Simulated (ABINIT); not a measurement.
# K2PdC2 (P-3m1): a self-consistent loop beyond G0W0, cycle by cycle, part 2 of 3

How far does self-consistency move the gap of K2PdC2 (P-3m1)?

ABINIT 10.8.3; PBEsol and many-body steps on it, plane waves. Known limits of the many-body steps: not at the basis limit; no spin polarisation; d states lean on the start; no spin-orbit coupling; coarse k mesh.

So far. Step 5 (evGW0, cycle 1): Against G0W0 in ABINIT (3×3×2 mesh, 101 bands, screening to 106.1 eV, Godby-Needs plasmon pole), the gap moves by +0.181 eV. This first cycle still uses the starting levels; it takes the full correction, at all points of the mesh, and its linearised value is 2.434 eV. Step 6 (evGW0, cycle 2): Against the cycle before, the gap moves by −0.090 eV.

In doubt: a PseudoDojo file used here is known to give poor structures and forces, which bears on pressures, cells, forces and phonons.

## 7. evGW0, cycle 3

Level of this step: evGW0 on PBEsol, plane waves, norm-conserving pseudopotentials (ABINIT).

File run.abi:

```
acell 3*1.0 Angstrom
rprim 
  5.118184061448 -0.000000000011 0.000000000000
  -2.559092030714 4.432477418464 0.000000000000
  0.000000000000 0.000000000000 5.258137180000
ntypat 3
znucl 19 46 6
natom 5
typat 1 1 2 3 3
xred 
  0.666666666667 0.333333333333 0.720198210000
  0.333333333333 0.666666666667 0.279801790000
  0.000000000000 0.000000000000 0.000000000000
  0.000000000000 0.000000000000 0.620196780000
  0.000000000000 0.000000000000 0.379803220000
pp_dirpath "pseudos"
pseudos "K.upf, Pd.upf, C.upf"
ecut 37
ngkpt 3 3 2
nshiftk 1
shiftk 0 0 0
kptopt 1
chksymbreak 0
istwfk *1
occopt 1
irdwfk 1
optdriver 4
nband 101
gwcalctyp 10
ecutsigx 37
symsigma 1
nkptgw 6
kptgw 
  0.0000000000 0.0000000000 0.0000000000
  0.3333333333 0.0000000000 0.0000000000
  0.3333333333 0.3333333333 0.0000000000
  0.0000000000 0.0000000000 0.5000000000
  0.3333333333 0.0000000000 0.5000000000
  0.3333333333 0.3333333333 0.5000000000
bdgw 
  14 26
  14 26
  14 26
  14 26
  14 26
  14 26
ecuteps 3.9
irdscr 1
ppmodel 1
irdqps 1
indata_prefix "in"
outdata_prefix "out"
tmpdata_prefix "tmp"
```

Launch:

```sh
> OMP_NUM_THREADS=1 mpirun -n 4 abinit run.abi > log
```

The log of the run:

```text
.Version 10.8.3 of ABINIT. v10.8.2 released Aug 2026.

 Symmetries : space group P-3 m 1 (#164); Bravais hP (primitive hexag.)
[... echo of the input left out ...]
== DATASET  1 ==================================================================
-   mpi_nproc: 4, omp_nthreads: 1 (-1 if OMP is not activated)

--- !DatasetInfo
iteration_state: {dtset: 1, }
dimensions: {natom: 5, nkpt: 6, mband: 101, nsppol: 1, nspinor: 1, nspden: 1, mpw: 8704, }
cutoff_energies: {ecut:  37.0, pawecutdg:  -1.0, }
[...]
.  kptgw no:  4; Maximum DeltaE = (   0.002  -0.000) for band index: 10
.  kptgw no:  5; Maximum DeltaE = (   0.018  -0.001) for band index: 13
.  kptgw no:  6; Maximum DeltaE = (   0.024  -0.004) for band index: 13

== END DATASET(S) ==============================================================
================================================================================

 -outvars: echo values of variables after computation  --------
           etotal      0.0000000000E+00
            nband         101
             nkpt           6
          spgroup         164
 [... the other variables as echoed above ...]

 Calculation completed.
```

Run time: 1.7 min. Hardware: 4 MPI ranks of Arm Neoverse V1, shared host; peak memory 1.7 GiB; 6.8 min of CPU time.

This step gave:

| Property | Result |
| --- | --- |
| quasiparticle gap on the mesh | 2.533 eV |
| gap of the density functional on the mesh | 1.694 eV |
| k of the valence top | 0, 0, 0.5 |
| k of the conduction bottom | 0.3333, 0, 0.5 |
| least direct quasiparticle gap on the computed points | 2.561 eV |

Against the cycle before, the gap moves by +0.008 eV.

## 8. Screening, 3×3×2 mesh, 101 bands, screening to 106.1 eV

This step: RPA screening on PBEsol, plane waves, norm-conserving pseudopotentials.

run.abi: that of step 7 with these lines changed.

```diff
@@ -26,26 +26,13 @@
 irdwfk 1
-optdriver 4
+optdriver 3
 nband 101
+ecuteps 3.9
+inclvkb 2
+awtr 1
+symchi 1
 gwcalctyp 10
-ecutsigx 37
-symsigma 1
-nkptgw 6
-kptgw 
-  0.0000000000 0.0000000000 0.0000000000
-  0.3333333333 0.0000000000 0.0000000000
-  0.3333333333 0.3333333333 0.0000000000
-  0.0000000000 0.0000000000 0.5000000000
-  0.3333333333 0.0000000000 0.5000000000
-  0.3333333333 0.3333333333 0.5000000000
-bdgw 
-  14 26
-  14 26
-  14 26
-  14 26
-  14 26
-  14 26
-ecuteps 3.9
-irdscr 1
-ppmodel 1
-irdqps 1
+mbpt_sciss 0.961 eV
+nqptdm 1
+qptdm 
+  0 0 0
 indata_prefix "in"
```

The log of the run:

```text
.Version 10.8.3 of ABINIT. v10.8.2 released Aug 2026.

 Symmetries : space group P-3 m 1 (#164); Bravais hP (primitive hexag.)
[... echo of the input left out ...]
== DATASET  1 ==================================================================
-   mpi_nproc: 4, omp_nthreads: 1 (-1 if OMP is not activated)

--- !DatasetInfo
iteration_state: {dtset: 1, }
dimensions: {natom: 5, nkpt: 6, mband: 101, nsppol: 1, nspinor: 1, nspden: 1, mpw: 8704, }
cutoff_energies: {ecut:  37.0, pawecutdg:  -1.0, }
electrons: {nelect:   4.40000000E+01, charge:   0.00000000E+00, occopt:   1.00000000E+00, tsmear:   1.00000000E-02, }

 SCREENING: Calculation of the susceptibility and dielectric matrices

 Based on a program developped by R.W. Godby, V. Olevano, G. Onida, and L. Reining.
 Incorporated in ABINIT by V. Olevano, G.-M. Rignanese, and M. Torrent.
.Using double precision arithmetic ; gwpc =  8

[... cell and pseudopotentials left out ...]
--------------------------------------------------------------------------------

 ==== K-mesh for the wavefunctions ====
 Number of points in the irreducible wedge :     6
[... list of points left out ...]
 Together with 12 symmetry operations and time-reversal symmetry
 yields    18 points in the full Brillouin Zone.

 ==== Q-mesh for the screening function ====
 Number of points in the irreducible wedge :     6
[... list of points left out ...]
 Together with 12 symmetry operations and time-reversal symmetry
 yields    18 points in the full Brillouin Zone.

 setmesh: FFT mesh size selected  =    32x   32x   36
          total number of points  =        36864

 vcoul_init : cutoff-mode = AUXILIARY_FUNCTION
 q-points for optical limit:   1
     1)      0.000010    0.000020    0.000030

 Dielectric matrix will be calculated only for some
 selected q points provided by the user through the input variables
 nqptdm and qptdm

- screening: taking advantage of time-reversal symmetry
- Maximum band index for partially occupied states nbvw = 22
- Remaining bands to be divided among processors   nbcw = 79
- Number of bands treated by each node ~19

 rdqps: reading QP wavefunctions of the previous step
        looking for file in_QPS
 file not found, 1st iteration initialized with KS eigenelements

 screening : performing a first self-consistency
 update of the energies in W by a scissor operator
 applying a scissor operator of [eV] :   0.961

 Number of electrons calculated from density =   44.0000; Expected =   44.0000
 average of density, n =  0.054659
 r_s =    1.6346
 omega_plasma =   22.5521 [eV]

 calculating chi0 at frequencies [eV] :
  1    0.000000E+00    0.000000E+00
  2    0.000000E+00    2.255207E+01

--------------------------------------------------------------------------------
  q-point number  1        q = ( 0.000000, 0.000000, 0.000000) [r.l.u.]
--------------------------------------------------------------------------------
[... chi0 elements left out ...]
 For q-point:  0.000010 0.000020 0.000030
  dielectric constant =   8.0188
  dielectric constant without local fields =   9.2846

  Average fulfillment of the sum rule on Im[epsilon] for q-point    1 :     49.93  [%]
[... wings left out ...]
== END DATASET(S) ==============================================================
================================================================================

 -outvars: echo values of variables after computation  --------
           etotal      0.0000000000E+00
            nband         101
             nkpt           6
          spgroup         164
 [... the other variables as echoed above ...]

 Calculation completed.
```

Wall time 20 s (4 MPI ranks); peak memory 1.2 GiB.

This step gave:

```yaml
eps_infinity_with_local_fields_on_this_mesh_along_the_program_s_q_direction: 8.019
the_same_without_local_fields: 9.285
plasma_frequency: 22.55 eV
plane_waves_in_the_screening_matrix: 315
```

This screening uses the functional's bands under a rigid shift, the mean opening of the cycle before.

## 9. Screening, 3×3×2 mesh, 101 bands, screening to 106.1 eV

This step: RPA screening on PBEsol from quasiparticle energies, plane waves, norm-conserving pseudopotentials.

run.abi: that of step 8 with these lines changed.

```diff
@@ -32,7 +32,11 @@
 symchi 1
+irdqps 1
 gwcalctyp 10
-mbpt_sciss 0.961 eV
-nqptdm 1
+nqptdm 5
 qptdm 
-  0 0 0
+  0.3333333333 0.0000000000 0.0000000000
+  0.3333333333 0.3333333333 0.0000000000
+  0.0000000000 0.0000000000 0.5000000000
+  0.3333333333 0.0000000000 0.5000000000
+  0.3333333333 0.3333333333 0.5000000000
 indata_prefix "in"
```

File mrgscr.stdin:

```
2
merged
q0_SCR
out_SCR
1
```

Launch:

```sh
> OMP_NUM_THREADS=1 mpirun -n 4 abinit run.abi > log; mrgscr < mrgscr.stdin
```

The log of the run:

```text
.Version 10.8.3 of ABINIT. v10.8.2 released Aug 2026.

 Symmetries : space group P-3 m 1 (#164); Bravais hP (primitive hexag.)
[... echo of the input left out ...]
== DATASET  1 ==================================================================
-   mpi_nproc: 4, omp_nthreads: 1 (-1 if OMP is not activated)

--- !DatasetInfo
iteration_state: {dtset: 1, }
dimensions: {natom: 5, nkpt: 6, mband: 101, nsppol: 1, nspinor: 1, nspden: 1, mpw: 8704, }
cutoff_energies: {ecut:  37.0, pawecutdg:  -1.0, }
[...]
q-point number  1        q = ( 0.333333, 0.000000, 0.000000) [r.l.u.]
--------------------------------------------------------------------------------
[... chi0 elements left out ...]
  Average fulfillment of the sum rule on Im[epsilon] for q-point    2 :     57.19  [%]

--------------------------------------------------------------------------------
  q-point number  2        q = ( 0.333333, 0.333333, 0.000000) [r.l.u.]
--------------------------------------------------------------------------------
[... chi0 elements left out ...]
  Average fulfillment of the sum rule on Im[epsilon] for q-point    3 :     54.27  [%]

 [... 3 further q-points ...]
```

It took 28 s on 4 MPI ranks; peak memory 0.99 GiB.

This step gave:

* plasma frequency: 22.55 eV
* plane waves in the screening matrix: 315

This screening reads the quasiparticle levels of the cycle before.

## 10. evGW, cycle 1

This step: evGW on PBEsol, plane waves, norm-conserving pseudopotentials.

run.abi: that of step 9 with these lines changed.

```diff
@@ -26,12 +26,10 @@
 irdwfk 1
-optdriver 3
+optdriver 4
 nband 101
-ecuteps 3.9
-inclvkb 2
-awtr 1
-symchi 1
-irdqps 1
 gwcalctyp 10
-nqptdm 5
-qptdm 
+ecutsigx 37
+symsigma 1
+nkptgw 6
+kptgw 
+  0.0000000000 0.0000000000 0.0000000000
   0.3333333333 0.0000000000 0.0000000000
@@ -41,2 +39,13 @@
   0.3333333333 0.3333333333 0.5000000000
+bdgw 
+  14 26
+  14 26
+  14 26
+  14 26
+  14 26
+  14 26
+ecuteps 3.9
+irdscr 1
+ppmodel 1
+irdqps 1
 indata_prefix "in"
```

Launch:

```sh
> OMP_NUM_THREADS=1 mpirun -n 4 abinit run.abi > log
```

The log of the run:

```text
.Version 10.8.3 of ABINIT. v10.8.2 released Aug 2026.

 Symmetries : space group P-3 m 1 (#164); Bravais hP (primitive hexag.)
[... echo of the input left out ...]
== DATASET  1 ==================================================================
-   mpi_nproc: 4, omp_nthreads: 1 (-1 if OMP is not activated)

--- !DatasetInfo
iteration_state: {dtset: 1, }
dimensions: {natom: 5, nkpt: 6, mband: 101, nsppol: 1, nspinor: 1, nspden: 1, mpw: 8704, }
cutoff_energies: {ecut:  37.0, pawecutdg:  -1.0, }
[...]
.  kptgw no:  4; Maximum DeltaE = (  -0.125   0.003) for band index:  1
.  kptgw no:  5; Maximum DeltaE = (  -0.155   0.003) for band index:  1
.  kptgw no:  6; Maximum DeltaE = (  -0.155   0.003) for band index:  1

== END DATASET(S) ==============================================================
================================================================================

 -outvars: echo values of variables after computation  --------
           etotal      0.0000000000E+00
            nband         101
             nkpt           6
          spgroup         164
 [... the other variables as echoed above ...]

 Calculation completed.
```

The job ended after 1.7 min (4 MPI ranks; peak memory 1.7 GiB).

Numbers from this step:

```
quasiparticle gap on the mesh                         : 2.755 eV
gap of the density functional on the mesh             : 1.694 eV
k of the valence top                                  : 0, 0, 0.5
k of the conduction bottom                            : 0.3333, 0, 0.5
least direct quasiparticle gap on the computed points : 2.783 eV
```

Against G0W0 in ABINIT (3×3×2 mesh, 101 bands, screening to 106.1 eV, Godby-Needs plasmon pole), the gap moves by +0.321 eV.

## 11. Screening, 3×3×2 mesh, 101 bands, screening to 106.1 eV

This step: RPA screening on PBEsol, plane waves, norm-conserving pseudopotentials.

run.abi: that of step 10 with these lines changed.

```diff
@@ -26,26 +26,13 @@
 irdwfk 1
-optdriver 4
+optdriver 3
 nband 101
+ecuteps 3.9
+inclvkb 2
+awtr 1
+symchi 1
 gwcalctyp 10
-ecutsigx 37
-symsigma 1
-nkptgw 6
-kptgw 
-  0.0000000000 0.0000000000 0.0000000000
-  0.3333333333 0.0000000000 0.0000000000
-  0.3333333333 0.3333333333 0.0000000000
-  0.0000000000 0.0000000000 0.5000000000
-  0.3333333333 0.0000000000 0.5000000000
-  0.3333333333 0.3333333333 0.5000000000
-bdgw 
-  14 26
-  14 26
-  14 26
-  14 26
-  14 26
-  14 26
-ecuteps 3.9
-irdscr 1
-ppmodel 1
-irdqps 1
+mbpt_sciss 1.189 eV
+nqptdm 1
+qptdm 
+  0 0 0
 indata_prefix "in"
```

The log of the run:

```text
.Version 10.8.3 of ABINIT. v10.8.2 released Aug 2026.

 Symmetries : space group P-3 m 1 (#164); Bravais hP (primitive hexag.)
[... echo of the input left out ...]
== DATASET  1 ==================================================================
-   mpi_nproc: 4, omp_nthreads: 1 (-1 if OMP is not activated)

--- !DatasetInfo
iteration_state: {dtset: 1, }
dimensions: {natom: 5, nkpt: 6, mband: 101, nsppol: 1, nspinor: 1, nspden: 1, mpw: 8704, }
cutoff_energies: {ecut:  37.0, pawecutdg:  -1.0, }
[...]
[... chi0 elements left out ...]
 For q-point:  0.000010 0.000020 0.000030
  dielectric constant =   7.6269
  dielectric constant without local fields =   8.7881

  Average fulfillment of the sum rule on Im[epsilon] for q-point    1 :     50.41  [%]
[... wings left out ...]
== END DATASET(S) ==============================================================
================================================================================

 -outvars: echo values of variables after computation  --------
           etotal      0.0000000000E+00
            nband         101
             nkpt           6
          spgroup         164
 [... the other variables as echoed above ...]

 Calculation completed.
```

The job ended after 20 s (4 MPI ranks; peak memory 1.2 GiB; 78 s of CPU time).

Numbers from this step:

- ε∞ with local fields, on this mesh, along the program's q direction: 7.627
- the same without local fields: 8.788
- plasma frequency: 22.55 eV
- plane waves in the screening matrix: 315

This screening uses the functional's bands under a rigid shift, the mean opening of the cycle before.

## 12. Screening, 3×3×2 mesh, 101 bands, screening to 106.1 eV

This step: RPA screening on PBEsol from quasiparticle energies, plane waves, norm-conserving pseudopotentials.

run.abi: that of step 11 with these lines changed.

```diff
@@ -32,7 +32,11 @@
 symchi 1
+irdqps 1
 gwcalctyp 10
-mbpt_sciss 1.189 eV
-nqptdm 1
+nqptdm 5
 qptdm 
-  0 0 0
+  0.3333333333 0.0000000000 0.0000000000
+  0.3333333333 0.3333333333 0.0000000000
+  0.0000000000 0.0000000000 0.5000000000
+  0.3333333333 0.0000000000 0.5000000000
+  0.3333333333 0.3333333333 0.5000000000
 indata_prefix "in"
```

mrgscr.stdin is that of step 9.

Launch:

```sh
> OMP_NUM_THREADS=1 mpirun -n 4 abinit run.abi > log; mrgscr < mrgscr.stdin
```

The log of the run:

```text
.Version 10.8.3 of ABINIT. v10.8.2 released Aug 2026.

 Symmetries : space group P-3 m 1 (#164); Bravais hP (primitive hexag.)
[... echo of the input left out ...]
== DATASET  1 ==================================================================
-   mpi_nproc: 4, omp_nthreads: 1 (-1 if OMP is not activated)

--- !DatasetInfo
iteration_state: {dtset: 1, }
dimensions: {natom: 5, nkpt: 6, mband: 101, nsppol: 1, nspinor: 1, nspden: 1, mpw: 8704, }
cutoff_energies: {ecut:  37.0, pawecutdg:  -1.0, }
[...]
q-point number  1        q = ( 0.333333, 0.000000, 0.000000) [r.l.u.]
--------------------------------------------------------------------------------
[... chi0 elements left out ...]
  Average fulfillment of the sum rule on Im[epsilon] for q-point    2 :     57.56  [%]

--------------------------------------------------------------------------------
  q-point number  2        q = ( 0.333333, 0.333333, 0.000000) [r.l.u.]
--------------------------------------------------------------------------------
[... chi0 elements left out ...]
  Average fulfillment of the sum rule on Im[epsilon] for q-point    3 :     54.58  [%]

 [... 3 further q-points ...]
```

Run time: 28 s. Hardware: 4 MPI ranks; peak memory 0.99 GiB; 1.9 min of CPU time.

This step gave:

```yaml
plasma_frequency: 22.55 eV
plane_waves_in_the_screening_matrix: 315
```

This screening reads the quasiparticle levels of the cycle before.

## 13. evGW, cycle 2

This step: evGW on PBEsol, plane waves, norm-conserving pseudopotentials.

run.abi: that of step 12 with these lines changed.

```diff
@@ -26,12 +26,10 @@
 irdwfk 1
-optdriver 3
+optdriver 4
 nband 101
-ecuteps 3.9
-inclvkb 2
-awtr 1
-symchi 1
-irdqps 1
 gwcalctyp 10
-nqptdm 5
-qptdm 
+ecutsigx 37
+symsigma 1
+nkptgw 6
+kptgw 
+  0.0000000000 0.0000000000 0.0000000000
   0.3333333333 0.0000000000 0.0000000000
@@ -41,2 +39,13 @@
   0.3333333333 0.3333333333 0.5000000000
+bdgw 
+  14 26
+  14 26
+  14 26
+  14 26
+  14 26
+  14 26
+ecuteps 3.9
+irdscr 1
+ppmodel 1
+irdqps 1
 indata_prefix "in"
```

Launch:

```sh
> OMP_NUM_THREADS=1 mpirun -n 4 abinit run.abi > log
```

The log of the run:

```text
.Version 10.8.3 of ABINIT. v10.8.2 released Aug 2026.

 Symmetries : space group P-3 m 1 (#164); Bravais hP (primitive hexag.)
[... echo of the input left out ...]
== DATASET  1 ==================================================================
-   mpi_nproc: 4, omp_nthreads: 1 (-1 if OMP is not activated)

--- !DatasetInfo
iteration_state: {dtset: 1, }
dimensions: {natom: 5, nkpt: 6, mband: 101, nsppol: 1, nspinor: 1, nspden: 1, mpw: 8704, }
cutoff_energies: {ecut:  37.0, pawecutdg:  -1.0, }
[...]
.  kptgw no:  4; Maximum DeltaE = (  -0.013   0.013) for band index:  6
.  kptgw no:  5; Maximum DeltaE = (  -0.022   0.007) for band index:  3
.  kptgw no:  6; Maximum DeltaE = (  -0.024   0.001) for band index:  5

== END DATASET(S) ==============================================================
================================================================================

 -outvars: echo values of variables after computation  --------
           etotal      0.0000000000E+00
            nband         101
             nkpt           6
          spgroup         164
 [... the other variables as echoed above ...]

 Calculation completed.
```

Run time: 1.7 min. Hardware: 4 MPI ranks; peak memory 1.7 GiB; 6.8 min of CPU time.

Numbers from this step:

```
quasiparticle gap on the mesh                         : 2.788 eV
gap of the density functional on the mesh             : 1.694 eV
k of the valence top                                  : 0, 0, 0.5
k of the conduction bottom                            : 0.3333, 0, 0.5
least direct quasiparticle gap on the computed points : 2.815 eV
```

Against the cycle before, the gap moves by +0.033 eV.

## 14. Screening, 3×3×2 mesh, 101 bands, screening to 106.1 eV

This step: RPA screening on PBEsol, plane waves, norm-conserving pseudopotentials.

run.abi: that of step 13 with these lines changed.

```diff
@@ -26,26 +26,13 @@
 irdwfk 1
-optdriver 4
+optdriver 3
 nband 101
+ecuteps 3.9
+inclvkb 2
+awtr 1
+symchi 1
 gwcalctyp 10
-ecutsigx 37
-symsigma 1
-nkptgw 6
-kptgw 
-  0.0000000000 0.0000000000 0.0000000000
-  0.3333333333 0.0000000000 0.0000000000
-  0.3333333333 0.3333333333 0.0000000000
-  0.0000000000 0.0000000000 0.5000000000
-  0.3333333333 0.0000000000 0.5000000000
-  0.3333333333 0.3333333333 0.5000000000
-bdgw 
-  14 26
-  14 26
-  14 26
-  14 26
-  14 26
-  14 26
-ecuteps 3.9
-irdscr 1
-ppmodel 1
-irdqps 1
+mbpt_sciss 1.222 eV
+nqptdm 1
+qptdm 
+  0 0 0
 indata_prefix "in"
```

The log of the run:

```text
.Version 10.8.3 of ABINIT. v10.8.2 released Aug 2026.

 Symmetries : space group P-3 m 1 (#164); Bravais hP (primitive hexag.)
[... echo of the input left out ...]
== DATASET  1 ==================================================================
-   mpi_nproc: 4, omp_nthreads: 1 (-1 if OMP is not activated)

--- !DatasetInfo
iteration_state: {dtset: 1, }
dimensions: {natom: 5, nkpt: 6, mband: 101, nsppol: 1, nspinor: 1, nspden: 1, mpw: 8704, }
cutoff_energies: {ecut:  37.0, pawecutdg:  -1.0, }
[...]
[... chi0 elements left out ...]
 For q-point:  0.000010 0.000020 0.000030
  dielectric constant =   7.5743
  dielectric constant without local fields =   8.7217

  Average fulfillment of the sum rule on Im[epsilon] for q-point    1 :     50.48  [%]
[... wings left out ...]
== END DATASET(S) ==============================================================
================================================================================

 -outvars: echo values of variables after computation  --------
           etotal      0.0000000000E+00
            nband         101
             nkpt           6
          spgroup         164
 [... the other variables as echoed above ...]

 Calculation completed.
```

The job ended after 19 s (4 MPI ranks; peak memory 1.2 GiB).

Numbers from this step:

| Quantity | Value |
| --- | --- |
| ε∞ with local fields, on this mesh, along the program's q direction | 7.574 |
| the same without local fields | 8.722 |
| plasma frequency | 22.55 eV |
| plane waves in the screening matrix | 315 |

This screening uses the functional's bands under a rigid shift, the mean opening of the cycle before.

(Part 2 of 3 ends here.)

[Paths, hosts, dates, memory and timing lines, banners, echoed tables and standing remarks are left out of the program output.]

[Logs are printed without paths, hosts, clocks, repeated set-up lines and the standing remarks that a program may print on its own settings, such as how far it seeks lower states.]

[Runs of the session that timed out or met a known fault of the program may be left out.]

[Hosts, paths, dates, database ids (printed as entryN), source tags and the programs' standing remarks are cut or masked in the printed files.]

[G0W0 gaps are taken among the corrected bands and points alone; a level outside them can change the order at an edge.]

[Where the unnamed code stands beside ABINIT at settings called matched, ABINIT's density can come from a denser mesh and the files from another edition; pairs whose starting gaps differed by over 0.03 eV were left out, so agreement reads better than it is.]
